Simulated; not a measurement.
**TiO2 (model structure) sheet: optical absorption**

A sheet has no bulk dielectric constant, so the results for TiO2 (model structure) are given per area. The structure is a model built here, which may or may not match a known phase.

Calculated with an electronic-structure code; DFT, PBE, plane-wave PAW, default files, scalar-relativistic, independent-particle optical response without local fields.

## 1. The structure

The cell holds 3 atoms: 1 Ti and 2 O. Its edges and angles: a = 2.765 Å, b = 2.765 Å, c = 28.414 Å, α = 90.0°, β = 90.0°, γ = 120.0°. All S replaced by O in a single layer of TiS2. Vacuum lies along c. The height across the vacuum is the one that the program set for its solve, not the one typed.

As a file:

```cif
data_structure
_symmetry_space_group_name_H-M 'P 1'
_symmetry_Int_Tables_number 1
_cell_length_a 2.7646
_cell_length_b 2.7646
_cell_length_c 28.4145
_cell_angle_alpha 90.000
_cell_angle_beta 90.000
_cell_angle_gamma 120.000
_cell_volume 188.08
loop_
_atom_site_label
_atom_site_type_symbol
_atom_site_fract_x
_atom_site_fract_y
_atom_site_fract_z
_atom_site_occupancy
Ti1 Ti 0.00000 0.00000 0.33165 1
O2 O 0.33333 0.66667 0.29105 1
O3 O 0.66667 0.33333 0.37225 1
```

## 2. Relaxation

The structure was built or cut out here, so it is relaxed before any spectrum is computed.

This step: DFT, PBE, plane-wave PAW, default files, scalar-relativistic, relaxation.

File input.yaml:

```yaml
crystal:
  lattice:
    - [2.76464216, 0.0, 0.0]
    - [-1.38232108, 2.39425035, 0.0]
    - [0.0, 0.0, 18.8475]
  atoms:
    - { symbol: Ti, position: [0.0, 0.0, 0.5] }
    - { symbol: O, position: [0.33333333, 0.66666667, 0.43879176] }
    - { symbol: O, position: [0.66666667, 0.33333333, 0.56120824] }
  periodic: [true, true, false]
kpoints:
  mp_grid: { grid: [11, 11, 1] }
scf:
  occupations: { method: fermi_dirac, width: 0.05 }
hamiltonian:
  xc: pbe
  pseudopotentials: { kind: paw }
output:
  forces: true
  stress: true
relax:
  f_tol: 0.02
  max_steps: 50
  cell: {}
```

Started as:

```sh
$ dft run input.yaml --threads 4 --pin off --max-ram 8192MiB --backend cpu --events-out ev --progress --plain --runs-dir out
```

Numbers of over 12 decimals in the logs are rounded to 6 here.

Log:

```text
Warning: crystal.periodic: the lattice vector that does not repeat stood 0.000° off the slab's normal, 18.848 Å along it as the deck builds it. The run solves the slab on a vector along the normal, 28.414 Å long, with every atom where it was (on the deck's vector they left 16.54 Å outside them, and the widest stretch free of ions among them is 1.15 Å). A fractional position that the run reports is one of the run's ce [...]
crystal.periodic: the lattice vector that does not repeat stood 0.000° off the slab's normal, 18.848 Å along it as the deck builds it. The run solves the slab on a vector along the normal, 28.414 Å long, with every atom where it was (on the deck's vector they left 16.54 Å outside them, and the widest stretch free of ions among them is 1.15 Å). A fractional position that the run reports is one of the run's cell, which [...]
Engine: dft, x86_64-unknown-linux-gnu
Pseudopotentials: kind: paw
Pseudopotential: Ti, paw, valence charge 12, recommended cutoff 420 eV (normal), Ti.paw
Pseudopotential: O, paw, valence charge 6, recommended cutoff 420 eV (normal), O.paw
Functional definition: PBE
  parameter kappa = 0.804
  parameter beta = 0.066725
  exchange = pbe_x(kappa = kappa, mu = beta*pi^2/3)
  correlation = pbe_c(beta = beta)
Crystal: 3 atoms, lattice volume = 188.082 Å³
Basis set: ecut = 420 eV, 3659 PW (Γ), exchange–correlation on 40×40×384 points (8 copies of the dense FFT grid, shifted against one another)
Bands: 16, of which v1, the nominal top of the filled ones, is band 12 counted from 1 (11 counted from 0)
Symmetry: 12 space group operations
Space group: P-3m1 (ITA 164), of the structure as read, at distance tolerance 5.7e-5 Å
k-points: 16 of 121
Non-local potential: Ti, projectors of the file, l = 0: 3, l = 1: 2, l = 2: 3, l = 3: 1
Non-local potential: O, projectors of the file, l = 0: 2, l = 1: 2, l = 2: 1
PAW form: soft (Blöchl's): semilocal exchange-correlation on the pseudo side does not see the compensation charge
PAW one-centre angular grid: Ti, 590 points (default); XC on 64 Gauss nodes
PAW one-centre angular grid: O, 110 points (default); XC on 64 Gauss nodes
Initial density: superposition of atomic densities (neutral atoms: chi_scale 0, normalization atom), corrected by the library's trained network
Initial wavefunctions: pseudopotential atomic-orbital guess
Functional: x = pbe(κ = 0.804, μ = 0.219515), c = pbe(β = 0.066725)
SCF iter   1: F=—  HF=-3637.476909 eV  |F-HF|=—  |Δ(HF+E_count)|=         —  Δρ=4.01e-3  dr2=3.49e-2  ethr=1.77e-3  ⟨swp⟩=11.8  Hψ=2220  notcnv=0
preconditioner: auto → none  [insulator: Δε(μ)=1.869 eV  Ē_g=10.126 eV  σ=0.050 eV  W_gap=1.00  n_scr=16 (ndim 8)  ℏωp=10.8 eV  f_vac=0.814  D(μ)=0.00/eV (n_scr^D=0)  ε∞_Penn≈2.1]
SCF iter   2: F=—  HF=-3637.494186 eV  |F-HF|=—  |Δ(HF+E_count)|=   1.73e-2  Δρ=7.51e-3  dr2=1.38e-1  ethr=1.46e-4  ⟨swp⟩=4.1  Hψ=808  notcnv=0
SCF iter   3: F=—  HF=-3637.472665 eV  |F-HF|=—  |Δ(HF+E_count)|=   2.15e-2  Δρ=6.84e-4  dr2=4.51e-4  ethr=1.46e-4  ⟨swp⟩=3.4  Hψ=564  notcnv=0
SCF iter   4: F=—  HF=-3637.472933 eV  |F-HF|=—  |Δ(HF+E_count)|=   2.68e-4  Δρ=1.83e-4  dr2=3.62e-5  ethr=1.88e-6  ⟨swp⟩=4.2  Hψ=663  notcnv=0
SCF iter   5: F=—  HF=-3637.472977 eV  |F-HF|=—  |Δ(HF+E_count)|=   4.44e-5  Δρ=5.10e-5  dr2=2.64e-6  ethr=1.51e-7  ⟨swp⟩=3.2  Hψ=553  notcnv=0
SCF iter   6: F=—  HF=-3637.472980 eV  |F-HF|=—  |Δ(HF+E_count)|=   2.49e-6  Δρ=1.72e-5  dr2=5.62e-7  ethr=1.10e-8  ⟨swp⟩=3.9  Hψ=664  notcnv=0
SCF iter   7: F=-3637.472980 eV  HF=-3637.472980 eV  |F-HF|=5.68e-8  |Δ(HF+E_count)|=   2.31e-7  Δρ=7.88e-6  dr2=7.21e-8  ethr=4.17e-10  ⟨swp⟩=5.4  Hψ=1475  notcnv=0
SCF 1 converged in 7 iterations: F = -3637.472980 eV  dr2 = 7.21e-8
  greatest PAW one-centre occupation: 0.999 electrons in one spin orbital (limit 2), on the Ti atom at site 0 (counted from 0), in its partial waves of l = 0
relax step   1: F+E_penalty+E_count = -3637.47297958 eV  Δ(F+E_penalty+E_count) = +0.000e0 eV  max|allowed force component| = 2.087e0 eV/Å  Δτ_max = 0.0000 Å  P = +15.155 N/m  Ω = 188.082 Å³  fix = [c, alpha, beta]  reactions: c +0.000 N/m  (7 SCF iters, dr2 threshold 1.00e-7 eV, accepted)
Crystal: 3 atoms, lattice volume = 206.754 Å³
Basis set: ecut = 420 eV, 4031 PW (Γ), exchange–correlation on 40×40×384 points (8 copies of the dense FFT grid, shifted against one another)
Initial density: handed on by an earlier stage of this run
Initial wavefunctions: those handed on with the density
iter 1 solved again at ethr=3.63e-4 eV; its pass at ethr=3.10e-3 eV (dr2=8.72e-2 eV) is discarded
SCF iter   1: F=—  HF=-3638.215125 eV  |F-HF|=—  |Δ(HF+E_count)|=         —  Δρ=6.28e-3  dr2=8.79e-2  ethr=3.63e-4  ⟨swp⟩=2.4  Hψ=2817  notcnv=0
preconditioner: auto → none  [insulator: Δε(μ)=2.861 eV  Ē_g=10.168 eV  σ=0.050 eV  W_gap=1.00  n_scr=16 (ndim 8)  ℏωp=10.3 eV  f_vac=0.825  D(μ)=0.00/eV (n_scr^D=0)  ε∞_Penn≈2.0]
SCF iter   2: F=—  HF=-3638.195532 eV  |F-HF|=—  |Δ(HF+E_count)|=   1.96e-2  Δρ=4.73e-3  dr2=4.35e-2  ethr=3.63e-4  ⟨swp⟩=3.1  Hψ=507  notcnv=0
SCF iter   3: F=—  HF=-3638.194491 eV  |F-HF|=—  |Δ(HF+E_count)|=   1.04e-3  Δρ=3.93e-3  dr2=3.78e-2  ethr=1.81e-4  ⟨swp⟩=3.4  Hψ=589  notcnv=0
SCF iter   4: F=—  HF=-3638.188434 eV  |F-HF|=—  |Δ(HF+E_count)|=   6.06e-3  Δρ=9.39e-4  dr2=1.03e-3  ethr=1.58e-4  ⟨swp⟩=2.8  Hψ=466  notcnv=0
SCF iter   5: F=—  HF=-3638.188550 eV  |F-HF|=—  |Δ(HF+E_count)|=   1.17e-4  Δρ=1.64e-4  dr2=2.00e-5  ethr=4.30e-6  ⟨swp⟩=3.5  Hψ=555  notcnv=0
SCF iter   6: F=—  HF=-3638.188628 eV  |F-HF|=—  |Δ(HF+E_count)|=   7.79e-5  Δρ=3.18e-5  dr2=7.79e-7  ethr=8.35e-8  ⟨swp⟩=3.2  Hψ=537  notcnv=0
SCF iter   7: F=-3638.188629 eV  HF=-3638.188629 eV  |F-HF|=9.25e-8  |Δ(HF+E_count)|=   5.33e-7  Δρ=1.31e-5  dr2=1.99e-7  ethr=1.25e-9  ⟨swp⟩=7.8  Hψ=1278  notcnv=0
SCF 2 converged in 7 iterations: F = -3638.188629 eV  dr2 = 1.99e-7
relax step   2: F+E_penalty+E_count = -3638.18862879 eV  Δ(F+E_penalty+E_count) = -7.156e-1 eV  max|allowed force component| = 3.888e-1 eV/Å  Δτ_max = 0.1325 Å  P = +5.189 N/m  Ω = 206.754 Å³  energy of the carried Pulay correction = -1.412e-2 eV  fix = [c, alpha, beta]  reactions: c +0.000 N/m  (7 SCF iters, dr2 threshold 3.00e-7 eV, accepted)
Crystal: 3 atoms, lattice volume = 215.033 Å³
Basis set: ecut = 420 eV, 4115 PW (Γ), exchange–correlation on 40×40×384 points (8 copies of the dense FFT grid, shifted against one another)
iter 1 solved again at ethr=8.56e-5 eV; its pass at ethr=3.10e-3 eV (dr2=2.05e-2 eV) is discarded
SCF iter   1: F=—  HF=-3638.259609 eV  |F-HF|=—  |Δ(HF+E_count)|=         —  Δρ=2.63e-3  dr2=2.06e-2  ethr=8.56e-5  ⟨swp⟩=2.6  Hψ=2550  notcnv=0
preconditioner: auto → none  [insulator: Δε(μ)=2.730 eV  Ē_g=10.034 eV  σ=0.050 eV  W_gap=1.00  n_scr=16 (ndim 8)  ℏωp=10.1 eV  f_vac=0.824  D(μ)=0.00/eV (n_scr^D=0)  ε∞_Penn≈2.0]
SCF iter   2: F=—  HF=-3638.261530 eV  |F-HF|=—  |Δ(HF+E_count)|=   1.92e-3  Δρ=4.02e-3  dr2=3.64e-2  ethr=8.56e-5  ⟨swp⟩=2.9  Hψ=509  notcnv=0
SCF iter   3: F=—  HF=-3638.255061 eV  |F-HF|=—  |Δ(HF+E_count)|=   6.47e-3  Δρ=8.13e-4  dr2=7.64e-4  ethr=8.56e-5  ⟨swp⟩=3.0  Hψ=516  notcnv=0
SCF iter   4: F=—  HF=-3638.255148 eV  |F-HF|=—  |Δ(HF+E_count)|=   8.63e-5  Δρ=2.60e-4  dr2=8.37e-5  ethr=3.18e-6  ⟨swp⟩=3.3  Hψ=545  notcnv=0
SCF iter   5: F=—  HF=-3638.255195 eV  |F-HF|=—  |Δ(HF+E_count)|=   4.77e-5  Δρ=1.15e-4  dr2=2.36e-5  ethr=3.49e-7  ⟨swp⟩=3.4  Hψ=570  notcnv=0
SCF iter   6: F=—  HF=-3638.255192 eV  |F-HF|=—  |Δ(HF+E_count)|=   3.05e-6  Δρ=3.69e-5  dr2=2.20e-6  ethr=9.85e-8  ⟨swp⟩=2.7  Hψ=410  notcnv=0
SCF iter   7: F=-3638.255192 eV  HF=-3638.255192 eV  |F-HF|=3.32e-9  |Δ(HF+E_count)|=   8.85e-8  Δρ=3.81e-6  dr2=1.81e-8  ethr=1.25e-9  ⟨swp⟩=5.9  Hψ=1456  notcnv=0
SCF 3 converged in 7 iterations: F = -3638.255192 eV  dr2 = 1.81e-8
relax step   3: F+E_penalty+E_count = -3638.25519204 eV  Δ(F+E_penalty+E_count) = -6.656e-2 eV  max|allowed force component| = 6.067e-2 eV/Å  Δτ_max = 0.0454 Å  P = +1.251 N/m  Ω = 215.033 Å³  energy of the carried Pulay correction = -1.996e-2 eV  fix = [c, alpha, beta]  reactions: c +0.000 N/m  (7 SCF iters, dr2 threshold 3.00e-7 eV, accepted)
[...]
relax step   4: F+E_penalty+E_count = -3638.25640334 eV  Δ(F+E_penalty+E_count) = -1.211e-3 eV  max|allowed force component| = 3.214e-2 eV/Å  Δτ_max = 0.0035 Å  P = +0.198 N/m  Ω = 216.739 Å³  energy of the carried Pulay correction = -2.113e-2 eV  fix = [c, alpha, beta]  reactions: c +0.000 N/m  (6 SCF iters, dr2 threshold 3.00e-7 eV, accepted)
[...]
relax step   5: F+E_penalty+E_count = -3638.25634077 eV  Δ(F+E_penalty+E_count) = +6.257e-5 eV  max|allowed force component| = 2.088e-3 eV/Å  Δτ_max = 0.0009 Å  P = +0.005 N/m  Ω = 216.943 Å³  energy of the carried Pulay correction = -2.127e-2 eV  fix = [c, alpha, beta]  reactions: c +0.000 N/m  (5 SCF iters, dr2 threshold 6.50e-8 eV, accepted)
[...]
relax step   6: F+E_penalty+E_count = -3638.31398258 eV  Δ(F+E_penalty+E_count) = -5.764e-2 eV  max|allowed force component| = 1.481e-3 eV/Å  Δτ_max = 0.0000 Å  P = +1.405 N/m  Ω = 216.943 Å³  fix = [c, alpha, beta]  reactions: c +0.000 N/m  stress off target by 1.41e0 N/m on what of the cell is left free  SCF on the basis re-selected at this cell (its energy is not comparable with the rows above)  (9 SCF iters)
[...]
relax step   7: F+E_penalty+E_count = -3638.31657316 eV  Δ(F+E_penalty+E_count) = -2.591e-3 eV  max|allowed force component| = 6.547e-4 eV/Å  Δτ_max = 0.0070 Å  P = +0.211 N/m  Ω = 219.423 Å³  energy of the carried Pulay correction = -1.768e-3 eV  fix = [c, alpha, beta]  reactions: c +0.000 N/m  (6 SCF iters, dr2 threshold 3.00e-7 eV, accepted)
[...]
relax step   8: F+E_penalty+E_count = -3638.31633281 eV  Δ(F+E_penalty+E_count) = +2.404e-4 eV  max|allowed force component| = 2.679e-3 eV/Å  Δτ_max = 0.0011 Å  P = -0.010 N/m  Ω = 219.877 Å³  energy of the carried Pulay correction = -2.110e-3 eV  fix = [c, alpha, beta]  reactions: c -0.000 N/m  (4 SCF iters, dr2 threshold 7.36e-8 eV, accepted)
iter 1 solved again at ethr=2.02e-7 eV; its pass at ethr=3.10e-3 eV (dr2=4.84e-5 eV) is discarded
SCF iter   1: F=—  HF=-3638.317710 eV  |F-HF|=—  |Δ(HF+E_count)|=         —  Δρ=7.15e-5  dr2=1.07e-6  ethr=2.02e-7  ⟨swp⟩=5.8  Hψ=3141  notcnv=0
preconditioner: auto → none  [insulator: Δε(μ)=2.722 eV  Ē_g=9.939 eV  σ=0.050 eV  W_gap=1.00  n_scr=16 (ndim 8)  ℏωp=10.0 eV  f_vac=0.823  D(μ)=0.00/eV (n_scr^D=0)  ε∞_Penn≈2.0]
SCF iter   2: F=—  HF=-3638.318214 eV  |F-HF|=—  |Δ(HF+E_count)|=   5.05e-4  Δρ=3.69e-5  dr2=9.38e-7  ethr=4.46e-9  ⟨swp⟩=3.5  Hψ=588  notcnv=0
SCF iter   3: F=—  HF=-3638.318390 eV  |F-HF|=—  |Δ(HF+E_count)|=   1.76e-4  Δρ=3.15e-5  dr2=1.64e-6  ethr=3.91e-9  ⟨swp⟩=2.8  Hψ=495  notcnv=0
SCF iter   4: F=—  HF=-3638.318493 eV  |F-HF|=—  |Δ(HF+E_count)|=   1.02e-4  Δρ=4.16e-6  dr2=7.50e-9  ethr=3.91e-9  ⟨swp⟩=3.1  Hψ=453  notcnv=0
SCF iter   5: F=—  HF=-3638.318506 eV  |F-HF|=—  |Δ(HF+E_count)|=   1.36e-5  Δρ=1.10e-6  dr2=1.33e-9  ethr=3.13e-11  ⟨swp⟩=3.8  Hψ=609  notcnv=0
SCF iter   6: F=—  HF=-3638.318506 eV  |F-HF|=—  |Δ(HF+E_count)|=   1.67e-7  Δρ=4.88e-7  dr2=1.40e-10  ethr=5.55e-12  ⟨swp⟩=2.7  Hψ=508  notcnv=0
SCF iter   7: F=-3638.318507 eV  HF=-3638.318507 eV  |F-HF|=5.57e-10  |Δ(HF+E_count)|=   2.52e-7  Δρ=3.51e-8  dr2=5.15e-12  ethr=1.00e-12  ⟨swp⟩=7.7  Hψ=1816  notcnv=0
SCF 9 converged in 7 iterations: F = -3638.318507 eV  dr2 = 5.15e-12
relax step   9: F+E_penalty+E_count = -3638.31850669 eV  Δ(F+E_penalty+E_count) = -2.174e-3 eV  max|allowed force component| = 2.757e-3 eV/Å  Δτ_max = 0.0000 Å  P = +0.008 N/m  Ω = 219.877 Å³  fix = [c, alpha, beta]  reactions: c +0.000 N/m  stress off target by 7.73e-3 N/m on what of the cell is left free  SCF on the basis re-selected at this cell (its energy is not comparable with the rows above)  (7 SCF iters)
basis re-selected at this cell: Δ(F+E_penalty+E_count) = -2.174e-3 eV, ΔP = +0.018 N/m vs the last step (what re-selecting the basis moved, of the pressure what is left beyond the Pulay correction that the steps carried, after the strain that the cell walked since its last selection, with what the two solves' SCF thresholds leave and, on support functions, any second-order correction that the steps lacked; it is no m [...]
SCF converged after 7 iterations
Free energy (F): -3638.318507 eV
Harris-Foulkes:  -3638.318507 eV  (|F-HF|=5.57e-10)
Internal energy: -3638.318507 eV  (E = F + TS)
E sigma→0 (E₀):  -3638.318507 eV
Fermi energy:    -6.896179 eV
--- Per-component energies (eV) ---
  E_band       = -598.003835
  E_kinetic    = 622.113094
  E_local      = -42967.288185  (includes V_loc(G=0)·N_el)
  E_nonlocal   = 98.330965
  E_hartree    = 21099.018542
  E_xc         = -246.083024
  E_vxc        = -311.591869  (∫ρ·V_xc dr)
  E_paw        = -1360.704393  (= ΣΔE_a)
  E_vpaw       = -237.609768  (= ΣTr[D̂ρ^β])
  E_aug_tail   = 0.005133  (compensation charges beyond the density's cutoff)
  E_ewald      = 19116.289361
  E_smearing   = -0.000000  (= −TS)
  E_closure    = -0.000000  (closes the sum)
  Σ components = -3638.318507   (vs F -3638.318507, Δ=0.00e0)
--- Forces (eV/Å), atoms counted from 1 ---
  atom   1  Ti    -0.00000000     0.00000000     0.00000000
  atom   2  O      0.00000000    -0.00000000     0.00275661
  atom   3  O      0.00000000     0.00000000    -0.00275661
  max |Σ_I F_I| component: 1.85e-17 eV/Å
--- 2D stress c σ (N/m, compression-positive) ---
        0.007729       0.000000      -0.000000
        0.000000       0.007729      -0.000000
       -0.000000      -0.000000       0.000000
  P = ½ c Tr σ = 0.0077 N/m
--- Relaxed structure (7 steps of the walk, 7 accepted, 2 SCFs on fresh bases) ---
  F+E_penalty+E_count = -3638.31850669 eV   max|allowed force component| = 2.757e-3 eV/Å   (the final SCF, on the basis selected at the relaxed cell)
  cell:  # Å, volume = 219.8765 Å³
    - [2.989194, 0.0, 0]
    - [-1.494597, 2.588718, 0]
    - [0, 0, 28.414489]
  atoms:
    - { symbol: Ti, position: [0, 0, 0.331653] }
    - { symbol: O, position: [0.333333, 0.666667, 0.297689] }
    - { symbol: O, position: [0.666667, 0.333333, 0.365617] }
```

Run time: 5.1 s. Hardware: 4 threads of Intel Xeon 6975P-C (Granite Rapids), shared host; peak memory 0.56 GiB; 17 s of CPU time.

With the open boundary the program solves in a cell lengthened to 28.4 Å along the normal; volumes below are of that cell.

Relaxation path:

```tsv
step	energy less that of the first step (eV)	largest force component (eV/Å)	volume (Å³)
1	0.0000	2.0866	188.08
2	-0.7156	0.3888	206.75
3	-0.7822	0.0607	215.03
4	-0.7834	0.0321	216.74
5	-0.7834	0.0021	216.94
6*	-0.8410	0.0015	216.94
7	-0.8436	0.0007	219.42
8	-0.8434	0.0027	219.88
9*	-0.8455	0.0028	219.88
```

Relaxation steps marked * repeat the geometry before them on a plane-wave basis chosen anew for their cell, so energy and pressure can jump there.

The run keeps the 12 symmetry operations that it works with, so distortions that break them were not tested.

```tsv
cell as run	before	after	change
a (Å)	2.765	2.989	+8.1 %
b (Å)	2.765	2.989	+8.1 %
```

The atoms that moved most (Å, along periodic axes as changes of fractional coordinates times the final cell, across vacuum about the mean position):

```tsv
atom	dx	dy	dz	length
O3	0.000	0.000	-0.189	0.189
O2	0.000	0.000	0.189	0.189
```

The relaxed structure:

```cif
data_structure
_symmetry_space_group_name_H-M 'P 1'
_symmetry_Int_Tables_number 1
_cell_length_a 2.9892
_cell_length_b 2.9892
_cell_length_c 28.4145
_cell_angle_alpha 90.000
_cell_angle_beta 90.000
_cell_angle_gamma 120.000
_cell_volume 219.88
loop_
_atom_site_label
_atom_site_type_symbol
_atom_site_fract_x
_atom_site_fract_y
_atom_site_fract_z
_atom_site_occupancy
Ti1 Ti 0.00000 0.00000 0.33165 1
O2 O 0.33333 0.66667 0.29769 1
O3 O 0.66667 0.33333 0.36562 1
```

The relaxation ends with a largest force component of 0.0028 eV/Å.

[end of part 1 of 2]

[Logs are printed without paths, hosts, clocks, repeated set-up lines and the standing remarks that a program may print on its own settings, such as how far it seeks lower states.]

[Hosts, paths, dates, database ids (printed as entryN), source tags and the programs' standing remarks are cut or masked in the printed files.]
